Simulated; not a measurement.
# A convergence test on CdGa2Se4 (I-4): k mesh of the hybrid

Aim: see how gap, energy and time of CdGa2Se4 (I-4) follow the k mesh of the hybrid.

Main program and level: unnamed code; DFT, HSE06, plane waves, PAW; PAW set soft_1.

## Step 1: The structure

The structure is tetragonal, space group I-4 (No. 82). Conventional cell: a = 5.743 Å, b = 5.743 Å, c = 10.730 Å, α = 90.00°, β = 90.00°, γ = 90.00°. Nearest to Cd lie 4 Se at 2.62 Å. Nearest to Ga lie 4 Se at 2.41 Å. Ga has 4 Se at 2.41 Å nearest. Se has 2 Ga at 2.41 Å and 1 Cd at 2.62 Å nearest. Farther neighbours and most contacts between anions are not listed.

Geometry: measured cell, ions relaxed with LDA. The runs that relaxed it are not among those shown.

## Step 2: k mesh of the hybrid: 2×2×2

input.yaml reads:

```yaml
crystal:
  lattice:
    - [-2.8715, 2.8715, 5.365]
    - [2.8715, -2.8715, 5.365]
    - [2.8715, 2.8715, -5.365]
  atoms:
    - { symbol: Cd, position: [0.0, 0.0, 0.0] }
    - { symbol: Ga, position: [0.75, 0.25, 0.5] }
    - { symbol: Ga, position: [0.5, 0.5, 0.0] }
    - { symbol: Se, position: [0.3968223947, 0.4127217185, 0.5321185267] }
    - { symbol: Se, position: [0.5872782815, 0.1193968083, -0.0158993237] }
    - { symbol: Se, position: [0.8806031917, 0.864703868, 0.4678814733] }
    - { symbol: Se, position: [0.135296132, 0.6031776053, 1.0158993237] }
kpoints:
  mp_grid: { grid: [2, 2, 2] }
  band_path:
    path:
      - [0.0, 0.0, 0.0]
      - [0.0, 0.0, 0.5]
      - [0.25, 0.25, 0.25]
      - [0.0, 0.5, 0.0]
      - [0.5, 0.5, -0.5]
      - [0.32161734, 0.67838266, -0.32161734]
      - [-0.32161734, 0.32161734, 0.32161734]
      - [-0.14323468, 0.14323468, 0.5]
    npoints: 1
hamiltonian:
  xc: hse06
  pseudopotentials: { kind: paw, paw: { folder: soft_1 } }
scf:
  occupations: { method: fixed }
  n_extra_bands: 6
output:
  eigenvalues: true
```

On the command line:

```bash
> dft run input.yaml --threads 2 --pin off --max-ram 92160MiB --backend cuda --events-out ev --progress --plain --runs-dir out --devices 1 --max-vram 13GiB
```

Numbers of over 12 decimals in the logs are rounded to 6 here.

The program printed:

```text
scf.n_extra_bands = 6 over 55 filled bands (N_el = 110.0): the run solves 61 bands
exact exchange: scf.exx.singularity resolves to wigner_seitz, which cuts the screened interaction at the faces of the exchange supercell's Wigner-Seitz cell, so that each pair interacts once, at the shortest of its separations (the periodic images that this leaves out come, for a point-like exchange hole, to about 0.001 eV on a filled level). The cut falls within the interaction's reach, and what an exchange supercel [...]
GPUs: using 1 of 1 available (devices: 1).
Engine: dft, x86_64-unknown-linux-gnu
Pseudopotentials: kind: paw
Pseudopotential: Cd, paw, valence charge 20, recommended cutoff 420 eV (normal), soft_1/Cd.paw
Pseudopotential: Ga, paw, valence charge 13, recommended cutoff 420 eV (normal), soft_1/Ga.paw
Pseudopotential: Se, paw, valence charge 16, recommended cutoff 420 eV (normal), soft_1/Se.paw
Functional definition: HSE06
  parameter a = 0.25
  parameter omega = 0.11/bohr
  exchange = pbe_x - a*pbe_x_sr(omega) + a*exact_x_sr(omega)
  correlation = pbe_c
davidson cushion auto → on  (no smearing: the cushion is to keep the highest requested band from converging to the state above it; pin scf.eigensolver.cushion to override)
device memory: the entry about to start is reckoned to put 2.9 GiB on a device that reports 40.4 GiB free (of which the cap on the GPU budget leaves the run 13.0 GiB)
GPU FFT provider: cuFFT
GPU libraries: cuBLAS 13.8.2, cuFFT 12.4.0, cuSOLVER 12.3.4
Crystal: 7 atoms, lattice volume = 176.949 Å³
Basis set: ecut = 420 eV, 3457 PW (Γ)
Bands: 61, of which v1, the nominal top of the filled ones, is band 55 counted from 1 (54 counted from 0)
Symmetry: 4 space group operations
Space group: I-4 (ITA 82), of the structure as read, at distance tolerance 5.6e-5 Å
k-points: 4 of 8
Non-local potential: Cd, projectors of the file, l = 0: 3, l = 1: 2, l = 2: 2, l = 3: 1
Non-local potential: Ga, projectors of the file, l = 0: 2, l = 1: 2, l = 2: 3, l = 3: 1
Non-local potential: Se, projectors of the file, l = 0: 2, l = 1: 2, l = 2: 3, l = 3: 1
PAW form: soft (Blöchl's): semilocal exchange-correlation on the pseudo side does not see the compensation charge
PAW frozen core: Cd, regenerated for the run's functional, and the local potential with it (the file was generated under x = pbe(κ = 0.804, μ = 0.219515), c = pbe(β = 0.066725))
PAW frozen core: Ga, regenerated for the run's functional, and the local potential with it (the file was generated under x = pbe(κ = 0.804, μ = 0.219515), c = pbe(β = 0.066725))
PAW frozen core: Se, regenerated for the run's functional, and the local potential with it (the file was generated under x = pbe(κ = 0.804, μ = 0.219515), c = pbe(β = 0.066725))
PAW one-centre angular grid: Cd, 590 points (default); XC on 64 Gauss nodes
PAW one-centre angular grid: Ga, 590 points (default); XC on 64 Gauss nodes
PAW one-centre angular grid: Se, 590 points (default); XC on 64 Gauss nodes
Initial density: superposition of atomic densities (chi_scale 0.1, normalization cell, long waves kept (reshape's long-wave potential 0.03 eV rms))
Initial wavefunctions: pseudopotential atomic-orbital guess
GPU buffer pool allocated for 91125 grid points (all kernels)
GPU transforms: local potential and band sums: pruned to the plane-wave sphere, on 45×45×45
Functional: x = pbe(κ = 0.804, μ = 0.219515), c = pbe(β = 0.066725), warm-up for x = pbe(κ = 0.804, μ = 0.219515) + 0.25 (exact − pbe) at short range (hse, ω = 0.207870 Å⁻¹), c = pbe(β = 0.066725); HSE06 as pw.x's `hse` composes it (authors' and Libxc's form: `xc: wpbeh`)
SCF iter   1: F=—  HF=-37702.528608 eV  |F-HF|=—  |Δ(HF+E_count)|=         —  Δρ=5.78e-2  dr2=5.07e0  ethr=1.00e-1  ⟨swp⟩=6.5  Hψ=664  notcnv=0
preconditioner: auto → none  [insulator: Δε(μ)=1.210 eV  Ē_g=13.399 eV  n_scr=60 (ndim 8)  ℏωp=22.0 eV  f_vac=0.048]
[...]
SCF iter   3: F=—  HF=-37712.159671 eV  |F-HF|=—  |Δ(HF+E_count)|=   3.25e-2  Δρ=2.02e-3  dr2=3.03e-3  ethr=1.33e-6  ⟨swp⟩=4.0  Hψ=905  notcnv=0
SCF iter   4: F=—  HF=-37712.159425 eV  |F-HF|=—  |Δ(HF+E_count)|=   2.46e-4  Δρ=5.91e-4  dr2=3.83e-4  ethr=1.33e-6  ⟨swp⟩=3.0  Hψ=621  notcnv=0
SCF iter   5: F=—  HF=-37712.159550 eV  |F-HF|=—  |Δ(HF+E_count)|=   1.25e-4  Δρ=5.40e-5  dr2=1.08e-4  ethr=2.21e-7  ⟨swp⟩=3.0  Hψ=631  notcnv=0
SCF iter   6: F=—  HF=-37712.160327 eV  |F-HF|=—  |Δ(HF+E_count)|=   7.77e-4  Δρ=2.11e-4  dr2=6.26e-5  ethr=7.52e-9  ⟨swp⟩=5.0  Hψ=1035  notcnv=0
SCF iter   7: F=-37712.160300 eV  HF=-37712.160304 eV  |F-HF|=3.25e-6  |Δ(HF+E_count)|=   2.35e-5  Δρ=2.62e-5  dr2=5.69e-6  ethr=7.52e-9  ⟨swp⟩=4.0  Hψ=782  notcnv=0
SCF 2 stopped early in 7 iterations: F = -37712.160300 eV  dr2 = 5.69e-6
hybrid outer 1: dexx = +3.750e-2 eV, tail = 2.69e-4 eV
GPU FFT provider: cuFFT
GPU libraries: cuBLAS 13.8.2, cuFFT 12.4.0, cuSOLVER 12.3.4
GPU buffer pool allocated for 91125 grid points (all kernels)
GPU transforms: local potential and band sums: pruned to the plane-wave sphere, on 45×45×45
Exchange kernel: α = 0.2500, screened, ω = 0.2079 Å⁻¹, Wigner–Seitz truncation, v(0) = 965.4061 eV·Å³, q-mesh 2×2×2, nearest image of the exchange supercell L = 11.49 Å, pair-density grid 24×24×24, without the augmentation charges, whose exchange is taken in its separable form by FFT convolution over the k-point mesh (sized by the pseudopotential files, 36×36×36 at the most), smooth part of the exact exchange by density-matrix convolution in up to 1.47 GiB of GPU memory as planned if the GPU has room (build and FFT work areas not counted)
Frozen-core exchange: fock
SCF iter   1: F=—  HF=-37712.160405 eV  |F-HF|=—  |Δ(HF+E_count)|=         —  Δρ=5.89e-5  dr2=5.19e-6  ethr=1.22e-6  ⟨swp⟩=3.2  Hψ=562  notcnv=0
preconditioner: auto → none  [insulator: Δε(μ)=2.487 eV  Ē_g=14.728 eV  n_scr=60 (ndim 8)  ℏωp=22.0 eV  f_vac=0.120]
SCF iter   2: F=—  HF=-37712.160414 eV  |F-HF|=—  |Δ(HF+E_count)|=   8.53e-6  Δρ=3.73e-5  dr2=1.59e-6  ethr=4.18e-9  ⟨swp⟩=4.8  Hψ=1007  notcnv=0
SCF iter   3: F=—  HF=-37712.160413 eV  |F-HF|=—  |Δ(HF+E_count)|=   5.56e-7  Δρ=1.58e-5  dr2=2.00e-7  ethr=1.20e-9  ⟨swp⟩=4.0  Hψ=608  notcnv=0
iter 4 solved again at ethr=1.37e-11 eV; its pass at ethr=1.54e-10 eV (dr2=1.51e-8 eV) is discarded
SCF iter   4: F=-37712.160413 eV  HF=-37712.160413 eV  |F-HF|=1.34e-8  |Δ(HF+E_count)|=   1.59e-8  Δρ=3.34e-6  dr2=4.63e-8  ethr=1.37e-11  ⟨swp⟩=3.8  Hψ=1214  notcnv=0
SCF 3 converged in 4 iterations: F = -37712.160413 eV  dr2 = 4.63e-8
[...]
hybrid outer 2: dexx = +3.854e-6 eV, tail = 2.61e-7 eV, Δε = 3.31e-3 eV (about 1.54e-4 eV left of the loop's levels)
device memory: the entry about to start is reckoned to put 1.4 GiB on a device that reports 38.0 GiB free (of which the cap on the GPU budget leaves the run 13.0 GiB)
NSCF: frozen V_eff on 8 k-points
hybrid SCF converged: 2 outer / 11 inner (+6 warm-up), last move |dexx| = 3.85e-6 eV, tail = 2.61e-7 eV
Stability not checked: this state was not tested for a lower state beside it, because the functional holds exact exchange (a hybrid, or Hartree-Fock), whose exchange loop this test does not read (fock_operator; see scf.lower_state_search)
Free energy (F): -37712.160414 eV
Frozen-core exchange: fock
Harris-Foulkes:  -37712.160414 eV  (|F-HF|=1.34e-8)
Internal energy: -37712.160414 eV  (E = F + TS)
E sigma→0 (E₀):  -37712.160414 eV
Fermi energy:    6.182861 eV
--- Per-component energies (eV) ---
  E_band       = -2544.507248
  E_kinetic    = 1104.517140
  E_local      = -18056.565950  (includes V_loc(G=0)·N_el)
  E_nonlocal   = -1485.551062
  E_hartree    = 9513.457429
  E_xc         = -502.354733
  E_vxc        = -535.473346  (∫ρ·V_xc dr)
  E_exx        = -457.955220  (= α·E_x^exact, valence–valence)
  E_paw        = -16277.780453  (= ΣΔE_a)
  E_vpaw       = -1682.427595  (= ΣTr[D̂ρ^β])
  E_aug_tail   = -0.001591  (compensation charges beyond the density's cutoff)
  E_ewald      = -11545.264579
  E_core_change = -4.661394  (= ΣΔE_core)
  E_smearing   = -0.000000  (= −TS)
  E_closure    = -0.000000  (closes the sum)
  Σ components = -37712.160414   (vs F -37712.160414, Δ=0.00e0)
--- Band table (eV) ---
  k-point 0: bands = [... 51 lower, 4.2704, 6.0618, 6.1829, 6.1829, 8.6702, 10.0562, 10.1491, 12.3510, ... 2 higher]
  k-point 1: bands = [... 51 lower, 5.2212, 5.4176, 5.7012, 5.7820, 9.3420, 9.6528, 11.0754, 11.8761, ... 2 higher]
  k-point 2: bands = [... 51 lower, 4.6713, 5.0417, 5.1822, 5.7755, 10.5740, 10.8218, 11.3783, 11.8296, ... 2 higher]
  k-point 3: bands = [... 51 lower, 4.7757, 4.7757, 5.2498, 5.2498, 9.7072, 9.8871, 10.0540, 10.0540, ... 2 higher]
```

Elapsed: 31 s, on 1 × NVIDIA H100 80GB HBM3 (shared by 6 runs) with 2 threads of AMD EPYC 7R13 (Zen 3), shared host; peak memory 1.2 GiB; 38 s of CPU time.

In the SCF lines HF is the Harris–Foulkes energy and dr2 the Hartree energy of the density residual, in eV; the loop may stop once dr2 is under the threshold and the program's other checks hold. Hψ counts applications of the Hamiltonian.

Numbers from this step:

* gap: 2.487 eV
* valence top at: Γ
* conduction bottom at: Γ
* least direct gap: 2.487 eV
* exact-exchange fraction: 0.25

The gap is direct, at Γ.

## Step 3: k mesh of the hybrid: 4×4×4

input.yaml: that of step 2 with these lines changed.

```diff
@@ -14,3 +14,3 @@
 kpoints:
-  mp_grid: { grid: [2, 2, 2] }
+  mp_grid: { grid: [4, 4, 4] }
   band_path:
```

The program printed:

```text
[...]
GPUs: using 1 of 1 available (devices: 1).
[...]
GPU FFT provider: cuFFT
GPU libraries: cuBLAS 13.8.2, cuFFT 12.4.0, cuSOLVER 12.3.4
Crystal: 7 atoms, lattice volume = 176.949 Å³
Basis set: ecut = 420 eV, 3457 PW (Γ)
Bands: 61, of which v1, the nominal top of the filled ones, is band 55 counted from 1 (54 counted from 0)
[... 1 set-up line as in the run before ...]
[...]
k-points: 14 of 64 (time reversal used)
[...]
Fermi energy:    6.178441 eV
[...]
--- Band table (eV; the first three rows and the last of 14) ---
  k-point 0: bands = [... 51 lower, 4.2645, 6.0568, 6.1784, 6.1784, 8.6382, 10.0496, 10.1331, 12.3438, ... 2 higher]
  k-point 1: bands = [... 51 lower, 4.7428, 5.0777, 5.4752, 5.9900, 10.0899, 10.2395, 11.0993, 11.7420, ... 2 higher]
  k-point 2: bands = [... 51 lower, 5.2205, 5.4087, 5.6969, 5.7769, 9.3212, 9.6354, 11.0628, 11.8654, ... 2 higher]
  k-point 13: bands = [... 51 lower, 4.7714, 4.7714, 5.2458, 5.2458, 9.6951, 9.8744, 10.0461, 10.0461, ... 2 higher]
[key lines of the parts left out:]
Free energy (F): -37712.295945 eV
```

Elapsed: 54 s, on 1 × NVIDIA H100 80GB HBM3 (shared by 6 runs) with 2 threads; peak memory 1.6 GiB.

Numbers from this step:

- gap: 2.460 eV
- valence top at: Γ
- conduction bottom at: Γ
- least direct gap: 2.460 eV

The gap is 2.460 eV, −0.028 eV from the run before at this level.

## Step 4: The series

Differences are against the last row; a negative gap means that bands overlap, and a run with a band path holds that path's time. Times are wall times on 1 × NVIDIA H100 80GB HBM3 (shared by 6 runs) with 2 threads of AMD EPYC 7R13 (Zen 3), shared host, good to a factor of about two.

| k mesh of the hybrid | gap (eV) | direct gap (eV) | gap error (eV) | energy error (meV/atom) | irreducible k | time |
| --- | --- | --- | --- | --- | --- | --- |
| 2×2×2 | 2.487 | 2.487 | +0.028 | +19.4 | 4 | 31 s |
| 4×4×4 | 2.460 | 2.460 | +0.000 | +0.0 | 14 | 54 s |

## Step 5: Results

| Item | Value |
| --- | --- |
| 2×2×2 | 2.487 eV |
| 4×4×4 | 2.460 eV |

**Reading.** The gap holds to 0.02 eV from 4×4×4 on, the last run itself, so the series does not show convergence. At 2×2×2 the gap is off by +0.028 eV and the energy by +19 meV/atom. The gap is read over the mesh and added points near the edges, so meshes differ mainly through the density and, for a hybrid, the exchange operator.

[Paths, hosts, dates, memory and timing lines, banners, echoed tables and standing remarks are left out of the program output.]

[Logs are printed without paths, hosts, clocks, repeated set-up lines and the standing remarks that a program may print on its own settings, such as how far it seeks lower states.]

[Runs of the session that timed out or met a known fault of the program may be left out.]

[Cells called generated may have been cut or substituted from an entry of the Crystallography Open Database or the Materials Project.]

[Hosts, paths, dates, database ids (printed as entryN), source tags and the programs' standing remarks are cut or masked in the printed files.]
